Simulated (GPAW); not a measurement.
Consider YN (P6_3/mmc).

```xyz
4
Lattice="4.0399 0.0000 0.0000 -2.0199 3.4986 0.0000 0.0000 0.0000 4.9298" Properties=species:S:1:pos:R:3 pbc="T T T"
Y     2.0199    1.1662    1.2325
Y     0.0000    2.3324    3.6974
N     2.0199    1.1662    3.6974
N     0.0000    2.3324    1.2325
```

Absorber: atom 1, with 3 N at 2.33 Å and 2 N at 2.46 Å (distorted trigonal bipyramidal, site symmetry -6m2). Method: GPAW, LDA, full core hole (charged cell), 12-atom cell with 6.4 Å between holes, 4×4×4 k points, dipole transitions, Gaussian full width 1.5 eV up to 4 eV, rising linearly to 3.5 eV at 25 eV.

Q: What does the Y L₃ edge look like?

Main maxima up to 30 eV above the zero (height): 1.6 eV (2.37), 4.0 eV (3.62), 11.6 eV (0.56) and 19.2 eV (0.52). At an L edge the dipole rule selects empty d (and weakly s) states on the absorber, and the strong line at the onset measures the empty part of its d band. 

The Y L₃ spectrum (energy from the lowest empty level; intensity scaled to a mean of 1 over the first 20 eV; polarised curves are means over the symmetry-equivalent atoms):

```csv
E (eV),isotropic,ε ⊥ c,ε ∥ c
-2.0,0.00,0.00,0.00
-1.5,0.00,0.00,0.01
-1.0,0.03,0.03,0.04
-0.5,0.15,0.13,0.20
0.0,0.48,0.42,0.61
0.5,1.14,1.05,1.31
1.0,1.90,1.84,2.02
1.5,2.33,2.37,2.27
2.0,2.31,2.43,2.09
2.5,2.22,2.36,1.93
3.0,2.52,2.68,2.20
3.5,3.23,3.33,3.03
4.0,3.62,3.55,3.76
4.5,3.11,2.97,3.40
5.0,2.13,2.06,2.27
5.5,1.36,1.34,1.40
6.0,0.94,0.91,0.99
6.5,0.68,0.65,0.76
7.0,0.49,0.45,0.57
7.5,0.37,0.33,0.45
8.0,0.32,0.28,0.39
8.5,0.31,0.28,0.37
9.0,0.32,0.31,0.34
9.5,0.36,0.38,0.33
10.0,0.42,0.46,0.33
10.5,0.49,0.55,0.36
11.0,0.54,0.62,0.38
11.5,0.56,0.64,0.40
12.0,0.55,0.63,0.41
12.5,0.53,0.59,0.41
13.0,0.51,0.55,0.43
13.5,0.50,0.52,0.45
14.0,0.48,0.49,0.47
14.5,0.47,0.46,0.48
15.0,0.45,0.43,0.49
15.5,0.43,0.40,0.49
16.0,0.41,0.38,0.48
16.5,0.41,0.38,0.47
17.0,0.41,0.39,0.46
17.5,0.44,0.42,0.47
18.0,0.47,0.45,0.49
18.5,0.49,0.48,0.52
19.0,0.51,0.49,0.56
19.5,0.51,0.49,0.57
20.0,0.50,0.46,0.56
20.5,0.46,0.43,0.53
21.0,0.42,0.39,0.49
21.5,0.38,0.35,0.44
22.0,0.35,0.32,0.40
22.5,0.33,0.31,0.38
23.0,0.33,0.31,0.37
23.5,0.35,0.33,0.38
24.0,0.37,0.36,0.39
24.5,0.40,0.40,0.40
25.0,0.43,0.44,0.42
25.5,0.46,0.47,0.42
26.0,0.48,0.51,0.43
26.5,0.51,0.55,0.44
27.0,0.53,0.58,0.45
27.5,0.56,0.61,0.46
28.0,0.58,0.63,0.49
28.5,0.60,0.64,0.53
29.0,0.62,0.65,0.57
29.5,0.64,0.65,0.62
30.0,0.65,0.65,0.66
30.5,0.66,0.64,0.69
31.0,0.66,0.63,0.71
31.5,0.65,0.62,0.71
32.0,0.64,0.61,0.71
```

Only the L₃ part is meant: spin–orbit coupling of the core level isn't computed and the L₂ copy isn't added. The holes are only 6.4 Å apart, so the shape is probably not converged with cell size; no larger cell was run here. The mesh is coarse (0.28 Å⁻¹ between points), so small maxima may be mesh ripples. The structure is a computed Materials Project entry and may be a hypothetical form.

What the underlying runs cost (GPAW, LDA, YN, cutoff 500 eV), all on 4 MPI ranks of Intel Xeon 6975P-C (Granite Rapids), shared host:

| run | atoms | k-mesh | spectrum's k-mesh | empty bands | core hole | wall time |
| --- | --- | --- | --- | --- | --- | --- |
| SCF | 4 | 7×7×5 | – | – | – | 22 s |
| core-level spectrum | 12 | 3×3×3 | 4×4×4 | 157 | FCH | 2.9 min |

[Banner, clock and machine lines of the logs are left out without a mark of their own.]

[Logs are printed without paths, hosts, clocks, repeated set-up lines and the standing remarks that a program may print on its own settings, such as how far it seeks lower states.]

[Hosts, paths, dates, database ids (printed as entryN), source tags and the programs' standing remarks are cut or masked in the printed files.]

[Lists of maxima count a maximum above −3 eV only where it reaches 4 % of the highest in the window and stands out from its surroundings by 2 % of it (1.5 % where it reaches 55 %); shoulders and weaker maxima are passed over, and of the rest the first, up to two pre-edge ones and the few strongest are named.]
